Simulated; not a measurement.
# Surface energy of Ag(110) and the energy of a 13-layer slab from total energies of thin slabs

## Problem

A surface energy is a small difference between large total energies. For a slab of silver cut along (110), the bulk part to be subtracted grows with every layer, so a small error in it accumulates. The slabs here are unrelaxed, have one atom a layer, and are held at the measured lattice constant. Their energies, and that of a separate bulk run, were computed with the PBE functional. Starting structures of one or more of the runs came from the Crystallography Open Database.

| quantity | symbol | value | unit | origin |
| --- | --- | --- | --- | --- |
| total energy of the slab of 5 layers, one atom a layer | E_5 | −37951.4243 | eV | computed [1] |
| total energy of the slab of 6 layers, one atom a layer | E_6 | −45541.9480 | eV | computed [1] |
| total energy of the slab of 8 layers, one atom a layer | E_8 | −60723.0312 | eV | computed [1] |
| area of the surface cell | A | 11.83 | Å² | from the cell, at the measured lattice constant |
| round value near the energy a layer, taken off to keep the numbers small | ε_0 | −7590.54 | eV | chosen origin |
| energy an atom of bulk Ag, separate run at its relaxed volume | ε' | −7590.5548 | eV | computed [2] |

[1] Computed: unnamed code, plane-wave DFT, PBE, built-in PAW.

[2] Computed: unnamed code, plane-wave PAW DFT, PBE; relaxation of a reference phase for chemical potentials.

Constants: 16.0218 J/m² per eV/Å².

(a) Find the energy of a bulk-like layer and the surface energy from the slabs of 5, 6 and 8 layers.

(b) Predict the energy of a slab of 13 layers.

(c) Find how the surface energy changes if the separately computed bulk energy is used instead, and how that estimate depends on thickness.

(d) Judge how far three thin slabs can fix these quantities.

## Solution

### What an added layer costs

Screening in a metal confines the disturbance made by a face to the layers near it. If the slab is thick enough for its two faces not to feel each other, a layer inserted in the middle has bulk surroundings and adds the bulk energy ε. The excess energy of the two faces, each of area A, stays fixed:

E(N) = 2Aγ + Nε

The slope of this line is the bulk energy in the slabs' own numerical setting, and the intercept is the energy of two faces. The law neglects the remaining interaction of the faces and the oscillations that arise because electron states are quantised across the slab.

### The line through three slabs

Subtracting Nε₀ keeps the significant digits. With y = E(N) − Nε₀:

y₅ = −37951.4243 − 5 × (−7590.54) = 1.2757 eV

y₆ = −45541.9480 − 6 × (−7590.54) = 1.2920 eV

y₈ = −60723.0312 − 8 × (−7590.54) = 1.2888 eV

The means and the sum of squared deviations of N are

N̄ = (5 + 6 + 8)/3 = 6.3333

ȳ = (1.2757 + 1.2920 + 1.2888)/3 = 1.2855 eV

S = (5 − 6.3333)² + (6 − 6.3333)² + (8 − 6.3333)² = 4.6667

The least-squares slope is s = Σ(N − N̄)(y − ȳ)/S. The slabs of 5 and 6 layers together contribute 0.01090 eV to the sum, and that of 8 layers contributes 0.00550 eV:

s = (0.01090 + 0.00550)/4.6667 = 0.00351 eV

The energy of a bulk-like layer follows by restoring ε₀:

ε = −7590.54 + 0.00351 = −7590.5365 eV

The line passes through the mean point, which gives the intercept and the surface energy:

2Aγ = 1.2855 − 6.3333 × 0.00351 = 1.263 eV

γ = 1.263 eV/(2 × 11.83 Å²) × 16.0218 (J/m²)/(eV/Å²) = 0.855 J/m²

### Extrapolation to 13 layers

y₁₃ = 1.263 + 13 × 0.00351 = 1.309 eV

The total energy of the slab is this value plus 13ε₀.

### A bulk energy from another setting

With an outside bulk energy ε′, the law gives

γ′ = [E(N) − Nε′]/(2A) = γ + N(ε − ε′)/(2A)

The error grows in proportion to thickness. Here

ε − ε′ = −7590.5365 − (−7590.5548) = 0.018 eV = 18 meV

The slab of 8 layers alone then gives

E₈ − 8ε′ = −60723.0312 − 8 × (−7590.5548) = 1.407 eV

γ′ = 1.407/(2 × 11.83) × 16.0218 = 0.953 J/m²

and each further layer adds

dγ′/dN = 0.018/(2 × 11.83) × 16.0218 = 0.012 J/m²

Eight such steps account for the difference of about 0.10 J/m² between γ′ and γ. Thicker slabs make this estimate worse.

The bulk run used its own relaxed volume, a different k mesh and a smaller smearing width. Strain alone gives ε > ε′. Its energy an atom is ½BV(ΔV/V)², where B is the bulk modulus and V the atomic volume. With BV roughly 10 eV, a rough size for silver in PBE, and a volume change of about 4 per cent between the cells of the two runs, this is about 8 meV. Strain can thus supply about half of the offset. Whether the rest is an error of the fitted slope is a question for thicker slabs.

### The test against thicker slabs

| quantity | this estimate | held against | unit | estimate less reference |
| --- | --- | --- | --- | --- |
| energy of the 13-layer slab less 13 ε₀ | 1.309 | 1.257 (a) | eV | +0.052 |
| surface energy | 0.855 | 0.914 (b) | J/m² | −0.059 (−6.5 %) |

(a) Full calculation, as in [1].

(b) Full calculation at the same level: line through the slabs of 10 and 13 layers.

The prediction for 13 layers is too high by 0.052 eV, and the surface energy is below the reference by 0.059 J/m². Opposite signs are what too steep a line produces, since it turns about its mean point: it rises at 13 layers and falls at zero. The reference line has the higher intercept and yet the lower energy at 13 layers, so its slope is indeed smaller. It lies about 7 meV a layer below ε₀, which leaves an offset from ε′ of only about 8 meV, close to the strain estimate. Most of the rest of the 18 meV is therefore error in the fitted slope, and the drift found in (c) is overestimated by about a factor of two.

The thinner members of the series show how uncertain the slope is.

Slab energies: the other members of the series, which the estimate doesn't use (computed: unnamed code, plane-wave DFT, PBE, built-in PAW):

| layers | E − Nε₀ (eV) |
| --- | --- |
| 1 | 1.345 |
| 2 | 1.284 |
| 3 | 1.281 |
| 4 | 1.319 |

The slab of 4 layers lies about 0.04 eV above both its neighbours, while those of 2 and 3 layers lie close to the values used in the fit. Within the fit, y rises by 16 meV from 5 to 6 layers and then falls by 3 meV from 6 to 8. The slope of 3.5 meV a layer is therefore not resolved from zero. Quantum-size oscillations, the fixed k mesh and the remaining interaction of the faces can all cause such scatter; these energies don't separate them. The close spacing of (110) layers makes even 8 layers a thin slab.

The reference surface energy is not free of scatter either. Its line spans only three layers, so an error δ in the 13-layer energy changes its slope by δ/3 and its intercept by −10δ/3. An error of 20 meV there shifts the reference by roughly 0.05 J/m². The difference between the two surface energies is comparable with the effect of such an error. At 8 layers γ′ lies nearer the reference than the fitted γ does, because the offset accumulated over so few layers is still small. The drift removes this advantage in thicker slabs.

The comparison tests the linear law and its numerical noise. It doesn't test PBE, which gives surface energies of noble metals too low by a fifth or more. Relaxation of the atoms would lower the computed γ further, and by more on this open face than on a close-packed one.

### The limiting input

The accuracy is limited by the scatter in the energies of the end slabs. The extrapolation is most sensitive to E₈. An error δ in E₈ changes the slope by (8 − N̄)δ/S, or about 0.36δ. Adding the shift δ/3 of the mean, the 13-layer energy changes by about 2.7δ and the intercept by about −1.9δ. An error of 20 meV in E₈ would thus raise the prediction by about 0.05 eV and lower γ by about 0.03 J/m².

The miss found here has another origin, however. Carried back to thin slabs, the reference line passes within a few meV of the 8-layer energy but about 40 meV above the 5-layer one. Judged by that line, the low energy of the thinnest slab tilts the fit upwards. Three thin slabs thus fix the surface energy to several per cent, but the energy of a layer only to about 10 meV, an error that grows with every layer of the extrapolation. The area matters far less: γ varies as 1/A, and the prediction for 13 layers doesn't contain A. A wider span of thicker slabs, with a denser k mesh, would improve both results.

Wall times in the study that this comes from, which may hold more runs than are used here (PBE, Ag, cutoff 420 eV), on shared hosts:

| run | atoms | k-mesh | hardware | wall time |
| --- | --- | --- | --- | --- |
| SCF | 1 | 10×14×1 | 2 threads of Arm Neoverse N1 | 18 s |
| SCF | 2 | 10×14×1 | 2 threads of Arm Neoverse N1 | 30 s |
| SCF | 3 | 10×14×1 | 2 threads of Arm Neoverse N1 | 47 s |
| SCF | 4 | 10×14×1 | 2 threads of Arm Neoverse N1 | 69 s |
| SCF | 5 | 10×14×1 | 2 threads of Arm Neoverse N1 | 95 s |
| SCF | 6 | 10×14×1 | 2 threads of Arm Neoverse N1 | 2.3 min |
| SCF | 8 | 10×14×1 | 2 threads of Arm Neoverse N1 | 3.6 min |
| SCF | 10 | 10×14×1 | 2 threads of Arm Neoverse N1 | 5.5 min |
| SCF | 13 | 10×14×1 | 2 threads of Arm Neoverse N1 | 9.2 min |
| cell relaxation | 1 | 16×16×16 | 1 thread of Intel Xeon at 2.80GHz (Skylake/Cascade Lake) | 13 s |
